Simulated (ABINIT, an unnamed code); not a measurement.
# Ba2H3I (P-3m1): changed settings of a GW run in ABINIT, part 2 of 2

A base run on Ba2H3I (P-3m1), then changed inputs.

ABINIT 10.8.3.22 (patched build); LDA and many-body steps on it, plane waves. Known limits of the many-body steps: not at the basis limit; no spin-orbit coupling; coarse k mesh.

So far. Step 3 (Base): The gap on the mesh goes from 2.31 eV to 3.91 eV, a correction of +1.60 eV. Step 4 (No symmetry in the self-energy): Against G0W0 in ABINIT (3×3×1 mesh, 110 bands, screening to 114.3 eV, Godby-Needs plasmon pole), the gap moves by +0.000 eV.

## Step 5: Screening cutoff above the file's

Level of this step: G0W0 on LDA, plane waves, norm-conserving pseudopotentials (ABINIT).

Contents of run.abi:

```
acell 3*1.0 Angstrom
rprim 
  4.536403231722 0.000000000020 0.000000000000
  -2.268201615878 3.928640440471 0.000000000000
  0.000000000000 0.000000000000 8.119554120000
ntypat 3
znucl 56 1 53
natom 6
typat 1 1 2 2 2 3
xred 
  0.666666666667 0.333333333333 0.684719380000
  0.333333333333 0.666666666667 0.315280620000
  0.666666666667 0.333333333333 0.356100520000
  0.333333333333 0.666666666667 0.643899480000
  0.000000000000 0.000000000000 0.500000000000
  0.000000000000 0.000000000000 0.000000000000
pp_dirpath "pseudos"
pseudos "Ba.upf, H.upf, I.upf"
ecut 31
ngkpt 3 3 1
nshiftk 1
shiftk 0 0 0
kptopt 1
chksymbreak 0
istwfk *1
occopt 1
irdwfk 1
optdriver 4
nband 110
gwcalctyp 0
ecutsigx 31
symsigma 1
nkptgw 2
kptgw 
  0.0000000000 0.0000000000 0.0000000000
  0.3333333333 0.3333333333 0.0000000000
bdgw 
  14 18
  14 17
ecuteps 16.8
irdscr 1
ppmodel 1
indata_prefix "in"
outdata_prefix "out"
tmpdata_prefix "tmp"
```

Run with:

```
> abinit run.abi > log
```

The log of the run:

```text
.Version 10.8.3.22 of ABINIT. v10.8.2 released Aug 2026.

 Symmetries : space group P-3 m 1 (#164); Bravais hP (primitive hexag.)
[... echo of the input left out ...]
== DATASET  1 ==================================================================
-   mpi_nproc: 1, omp_nthreads: -1 (-1 if OMP is not activated)

--- !DatasetInfo
iteration_state: {dtset: 1, }
dimensions: {natom: 6, nkpt: 3, mband: 110, nsppol: 1, nspinor: 1, nspden: 1, mpw: 8061, }
cutoff_energies: {ecut:  31.0, pawecutdg:  -1.0, }
electrons: {nelect:   3.00000000E+01, charge:   0.00000000E+00, occopt:   1.00000000E+00, tsmear:   1.00000000E-02, }

 SIGMA: Calculation of the GW corrections

 Based on a program developped by R.W. Godby, V. Olevano, G. Onida, and L. Reining.
 Incorporated in ABINIT by V. Olevano, G.-M. Rignanese, and M. Torrent.
.Using double precision arithmetic ; gwpc =  8

[... cell and pseudopotentials left out ...]
--------------------------------------------------------------------------------

 ==== K-mesh for the wavefunctions ====
 Number of points in the irreducible wedge :     3
[... list of points left out ...]
 Together with 12 symmetry operations and time-reversal symmetry
 yields     9 points in the full Brillouin Zone.

 ==== Q-mesh for screening function ====
 Number of points in the irreducible wedge :     3
[... list of points left out ...]
 Together with 12 symmetry operations and time-reversal symmetry
 yields     9 points in the full Brillouin Zone.

 vcoul_init : cutoff-mode = AUXILIARY_FUNCTION
 q-points for optical limit:   1
     1)      0.000010    0.000020    0.000030
 setmesh: FFT mesh size selected  =    40x   40x   80
          total number of points  =       128000

 Number of electrons calculated from density =   30.0000; Expected =   30.0000
[...]
number of omega for Sigma on real axis              0
 max omega for Sigma on real axis  [eV]           0.00
 zcut for avoiding poles [eV]                     0.10

 EPSILON^-1 parameters (SCR file):
 dimension of the eps^-1 matrix on file            387
 dimension of the eps^-1 matrix used               387
 number of plane-waves for wavefunctions          8055
 number of bands                                   110
 number of q-points in IBZ                           3
 number of frequencies                               2
 number of real frequencies                          1
 number of imag frequencies                          1

 matrix elements of self-energy operator (all in [eV])

 Perturbative Calculation

--- !SelfEnergy_ee
iteration_state: {dtset: 1, }
kpoint     : [   0.000,    0.000,    0.000, ]
spin       : 1
KS_gap     :    2.472
QP_gap     :    3.992
Delta_QP_KS:    1.520
data: !SigmaeeData |
     Band     E0 <VxcDFT>   SigX SigC(E0)      Z dSigC/dE  Sig(E)    E-E0       E
       14   1.709 -10.744 -13.929   2.295   0.772  -0.295 -11.431  -0.687   1.022
       15   3.886 -10.469 -13.064   1.772   0.775  -0.290 -11.108  -0.638   3.248
       16   6.358  -8.401  -3.923  -3.403   0.820  -0.220  -7.519   0.882   7.240
[...]
--- !SelfEnergy_ee
iteration_state: {dtset: 1, }
kpoint     : [   0.333,    0.333,    0.000, ]
spin       : 1
KS_gap     :    4.127
QP_gap     :    5.802
Delta_QP_KS:    1.675
data: !SigmaeeData |
     Band     E0 <VxcDFT>   SigX SigC(E0)      Z dSigC/dE  Sig(E)    E-E0       E
[...]
16   6.195  -8.824  -4.202  -3.437   0.816  -0.226  -7.858   0.966   7.161
       17   6.195  -8.824  -4.202  -3.437   0.816  -0.226  -7.858   0.966   7.161

== END DATASET(S) ==============================================================
================================================================================

 -outvars: echo values of variables after computation  --------
           etotal      0.0000000000E+00
            nband         110
             nkpt           3
          spgroup         164
 [... the other variables as echoed above ...]

 Calculation completed.
```

Hardware: 1 MPI rank of Arm Neoverse V2, shared host.

The run ended normally, though the input holds a fault or crude settings.

The fault put into this input: screening cutoff above the file's. It printed a gap of 3.91 eV, the value of the sound run: the program fell back on what its files hold, so an unchanged gap is no proof of convergence.

## Step 6: The runs together

```
                           run   mesh  bands  screening cutoff (eV)  DFT gap (eV)  gap on the mesh (eV)  direct (eV)  ε∞ used
                          base  3×3×1    110                  114.3         2.309                 3.913        3.992     4.95
no symmetry in the self-energy  3×3×1    110                  114.3         2.309                 3.913        3.992     4.95
```

## Step 7: What came out

```json
{"base": "3.913 eV", "no symmetry in the self-energy": "3.913 eV", "known limits": "not at the basis limit; no spin-orbit coupling; coarse k mesh"}
```

**Reading.** No symmetry in the self-energy: no change against base (keys changed: symsigma). Bands and cutoff are finite, so the gap is not at the basis limit. The miss can reach some tenths of an eV and take either sign; the mesh is an error of its own. In the G0W0 runs levels were corrected at 2 k points alone, so a gap called «on the mesh» is the least over those, and an edge elsewhere would be missed. A denser mesh or path gives a starting gap of 1.96 eV: the GW mesh misses a band edge, so its gaps are not the fundamental one. The 3×3×1 mesh is coarse for this cell, which bears on the long-range parts of exchange and screening. The many-body steps are scalar-relativistic: spin-orbit coupling is not in them.

[Paths, hosts, dates, memory and timing lines, banners, echoed tables and standing remarks are left out of the program output.]

[Logs are printed without paths, hosts, clocks, repeated set-up lines and the standing remarks that a program may print on its own settings, such as how far it seeks lower states.]

[Runs of the session that timed out or met a known fault of the program may be left out.]

[Hosts, paths, dates, database ids (printed as entryN), source tags and the programs' standing remarks are cut or masked in the printed files.]

[G0W0 gaps are taken among the corrected bands and points alone; a level outside them can change the order at an edge.]

[Where the unnamed code stands beside ABINIT at settings called matched, ABINIT's density can come from a denser mesh and the files from another edition; pairs whose starting gaps differed by over 0.03 eV were left out, so agreement reads better than it is.]
